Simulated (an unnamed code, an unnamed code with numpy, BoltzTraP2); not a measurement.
# Carriers in BeTe, part 2 of 2

How do electrons and holes move in BeTe? Find the band edges, their curvature and the transport coefficients against doping.

unnamed code; DFT LDA, scalar-relativistic, plane waves, PAW.

So far, gap on the ground-state mesh (eV): step 2 (a first look on a coarse mesh) 2.20; step 3 (relaxing the structure) 2.07; step 4 (tighter thresholds) 2.06; step 6 (curvature at the band edges) 2.06.

**8. BoltzTraP2**

BoltzTraP2 reads the same dense bands, as an independent check.

This step: DFT LDA, scalar-relativistic, plane waves, PAW; rigid bands, constant relaxation time (BoltzTraP2 26.3.1).

Run with:

```sh
$ btp2 -vv -n 2 interpolate -m 5 -e -0.11 -E 0.11 boltztrap.boltztrap
$ btp2 -vv -n 2 integrate interpolation.bt2 200:900:200
```

Run time: 5.3 s. Hardware: 2 threads of Arm Neoverse V2, shared host; peak memory 0.47 GiB; 5.7 s of CPU time.

Resolved: 1.6 or more steps of the interpolation mesh to the thermal or Fermi wavevector, and some 400 points in the thermal shell; interpolated between the rows of .condtens and .halltens to the stated doping; y agrees with x. Transport, by row, the first 40 of 48 rows:

```tsv
T (K)	doping (cm^-3, + holes)	mu - E_VBM (eV)	S x (uV/K)	S z (uV/K)	sigma/tau x (1/(Ω m s))	sigma/tau z (1/(Ω m s))	kappa_e/tau x (W/(m K s))	kappa_e/tau z (W/(m K s))	R_H xyz, B along z (cm³/C)	resolved by the mesh
200	-1.00e21	2.26	-36.7	-56.7	9.08e19	3.95e19	4.18e14	1.56e14	-0.00235	no
200	-3.00e20	2.177	-114.4	-66.5	2.66e19	1.30e19	1.24e14	6.30e13	-0.00897	no
200	-1.00e20	2.127	-138.4	-122.2	8.07e18	4.91e18	4.08e13	2.25e13	-0.0335	no
200	-3.00e19	2.092	-227.7	-167.7	2.39e18	1.90e18	1.05e13	8.59e12	-0.119	no
200	-1.00e19	2.068	-312	-246.4	7.58e17	7.15e17	3.67e12	2.76e12	-0.395	no
200	-1.00e18	2.025	-497.4	-445.4	7.34e16	7.17e16	3.97e11	2.50e11	-4.22	no
200	1.00e18	0.0429	457.7	406.7	5.02e16	3.67e16	1.49e11	1.48e11	12.4	no
200	1.00e19	-0.0018	253.9	222.4	5.53e17	3.49e17	1.58e12	1.45e12	1.21	no
200	3.00e19	-0.0312	146	147.8	1.86e18	1.01e18	5.69e12	4.31e12	0.388	no
200	1.00e20	-0.0839	77.1	82.7	5.08e18	3.32e18	2.69e13	1.52e13	0.105	no
200	3.00e20	-0.1751	38.4	48.6	1.45e19	1.02e19	7.92e13	5.08e13	0.0292	no
200	1.00e21	-0.3541	22.3	41.4	4.63e19	3.82e19	2.25e14	2.20e14	0.00693	no
400	-1.00e21	2.253	-92	-91.8	8.84e19	3.69e19	8.23e14	3.24e14	-0.00233	no
400	-3.00e20	2.161	-166.7	-143.4	2.74e19	1.24e19	2.30e14	1.16e14	-0.00824	no
400	-1.00e20	2.102	-244	-206.4	8.66e18	4.57e18	7.80e13	4.16e13	-0.0281	no
400	-3.00e19	2.052	-338.6	-291.5	2.54e18	1.48e18	2.34e13	1.33e13	-0.0991	no
400	-1.00e19	2.011	-430.2	-379.7	8.41e17	5.10e17	7.80e12	4.50e12	-0.304	no
400	-1.00e18	1.931	-627	-575.1	8.37e16	5.18e16	7.79e11	4.52e11	-3.07	no
400	1.00e18	0.121	516.3	516.3	5.50e16	3.42e16	3.83e11	2.87e11	11.2	yes
400	1.00e19	0.0383	317.9	321.8	5.54e17	3.40e17	3.96e12	2.88e12	1.11	yes
400	3.00e19	-0.0068	225.1	234.4	1.66e18	1.01e18	1.26e13	8.75e12	0.363	yes
400	1.00e20	-0.0723	139.1	150.1	5.31e18	3.38e18	4.52e13	3.09e13	0.0999	no
400	3.00e20	-0.1684	81.1	96.3	1.51e19	1.06e19	1.40e14	1.03e14	0.0278	yes
400	1.00e21	-0.3503	45	61.2	4.62e19	4.16e19	4.41e14	3.85e14	0.00722	yes
600	-1.00e21	2.24	-131.3	-127.2	8.80e19	3.63e19	1.09e15	4.69e14	-0.00229	no
600	-3.00e20	2.136	-214.2	-197.7	2.69e19	1.18e19	3.25e14	1.56e14	-0.00806	no
600	-1.00e20	2.064	-300.7	-274.1	8.84e18	4.19e18	1.08e14	5.54e13	-0.0255	yes
600	-3.00e19	1.996	-400.8	-369.1	2.63e18	1.30e18	3.26e13	1.72e13	-0.0875	yes
600	-1.00e19	1.937	-494.3	-460.9	8.74e17	4.38e17	1.09e13	5.78e12	-0.265	yes
600	-1.00e18	1.817	-692.1	-657.9	8.73e16	4.40e16	1.09e12	5.78e11	-2.66	yes
600	1.00e18	0.2138	569.3	582.9	5.35e16	3.44e16	6.05e11	4.64e11	10.3	yes
600	1.00e19	0.0921	371.9	386.5	5.35e17	3.44e17	6.12e12	4.67e12	1.02	yes
600	3.00e19	0.0296	279.8	295.9	1.60e18	1.03e18	1.87e13	1.41e13	0.334	yes
600	1.00e20	-0.0517	186.6	204.4	5.20e18	3.48e18	6.42e13	4.88e13	0.094	yes
600	3.00e20	-0.1567	117.4	136.8	1.49e19	1.09e19	1.97e14	1.56e14	0.0274	yes
600	1.00e21	-0.3441	66	79.3	4.59e19	4.16e19	6.38e14	5.52e14	0.00725	yes
800	-1.00e21	2.223	-158.3	-157.5	8.68e19	3.59e19	1.29e15	6.05e14	-0.0023	yes
800	-3.00e20	2.103	-249.2	-238.8	2.64e19	1.14e19	3.93e14	1.93e14	-0.00794	yes
800	-1.00e20	2.016	-339.1	-322.9	8.79e18	3.94e18	1.32e14	6.68e13	-0.0245	yes
800	-3.00e19	1.928	-441	-422	2.63e18	1.20e18	3.96e13	2.04e13	-0.0826	yes
```

Where its mesh resolves the carriers it lies within 1 µV/K of the own sums, in the mean over directions.

**9. Transport again, with the gap or the interpolation changed**

Another number of star functions tests whether the interpolation has settled.

This step: DFT LDA, scalar-relativistic, plane waves, PAW (unnamed code with numpy post-processing).

Numbers from this step:

```
hole density-of-states mass at 300 K     : 0.92 m_e, all valleys
electron density-of-states mass at 300 K : 0.983 m_e, all valleys; rough where light
```

Mean of the diagonal. Table of Seebeck coefficient by n-type doping:

```tsv
n-type doping (cm^-3)	300 K (μV/K)	600 K (μV/K)	900 K (μV/K)
1.0e17	-753	-882	-944
1.0e18	-556	-683	-746
3.0e18	-462	-589	-651
1.0e19	-362	-486	-547
3.0e19	-276	-393	-453
1.0e20	-	-294	-352
3.0e20	-	-212	-262
1.0e21	-	-130	-170
```

Mean of the diagonal. The Seebeck coefficient by p-type doping:

```tsv
p-type doping (cm^-3)	300 K (μV/K)	600 K (μV/K)	900 K (μV/K)
1.0e17	676	771	833
1.0e18	477	572	635
3.0e18	383	478	541
1.0e19	281	376	438
3.0e19	194	284	345
1.0e20	111	191	248
3.0e20	63	122	169
1.0e21	35.1	70.7	101
```

Settings: bands on 18×18×10 points, 327 star functions (1 a point), sums on 63×63×33; no shift of the gap.

For p-type 1e18 cm⁻³ at 900 K the Seebeck coefficient goes from 637 to 635 µV/K.

**10. What came out**

```
gap                                                      : 2.064 eV, indirect
valence-band maximum                                     : Γ
conduction-band minimum                                  : K
electron masses (mₑ)                                     : 0.265, 0.448, 0.448
electron valleys                                         : 2
hole masses along [100], from the top branch down (mₑ)   : 0.848, 0.159
hole masses along [001], from the top branch down (mₑ)   : 0.782, 0.782
Seebeck coefficient at 300 K, n-type 1e19 cm⁻³ (x, y, z) : -380, -380, -320 µV/K
Seebeck coefficient at 300 K, p-type 1e19 cm⁻³ (x, y, z) : 284, 284, 280 µV/K
```

**Reading.** BeTe has an indirect gap of 2.06 eV at this level, from Γ to K, with conductivity masses of 0.36 mₑ (from the curvature) for electrons and 0.58 mₑ (thermal average) for holes. The conduction valley is anisotropic: its heaviest mass is 1.7 times its lightest. A second conduction valley lies only 0.035 eV higher, within a few kT at 300 K, so it holds a share of the electrons that grows with its mass, and the mass of the lowest valley alone does not describe them. The valence top is 2-fold degenerate, so holes have several branches whose masses depend on direction. At 1e20 cm⁻³ and 300 K the power factor over τ is larger for electrons, by a factor of 4.5; equal relaxation times are assumed, which favours heavy bands. BoltzTraP2 and the finer own interpolation differ by 0 µV/K in the median over 10 shared points, 1 at most. Between 1e17 and 1e18 cm⁻³ the Seebeck coefficient of holes falls by 198 µV/K, the (k/e) ln 10 = 198 µV/K a decade of a non-degenerate gas. The Lorenz number goes from 1.84 there (1.86 for one parabolic band at constant τ) to 2.39 at 1e21 cm⁻³, near the degenerate limit of 2.44, in 1e-8 V²/K². At 300 K and 1e18 cm⁻³ the electrons give a Lorenz number of 2.34e-8 V²/K², against 1.86e-8 for one parabolic band: non-parabolic or further bands raise it, and so does an edge that the interpolation resolves poorly, so the value is rough. The order of the valleys is fragile: by their volume potentials in LDA the M valley drops below the K valley at a volume change of about +1.7 %, while the starting entry lies at +6.4 %, beyond that point. Semilocal functionals usually give gaps that are too small, and light masses that are too light along with them. Spin–orbit coupling is left out, which can shift and split bands of the heavier elements.

[Launcher and loader lines and one remark on files are left out of these logs.]

[Logs are printed without paths, hosts, clocks, repeated set-up lines and the standing remarks that a program may print on its own settings, such as how far it seeks lower states.]

[Hosts, paths, dates, database ids (printed as entryN), source tags and the programs' standing remarks are cut or masked in the printed files.]
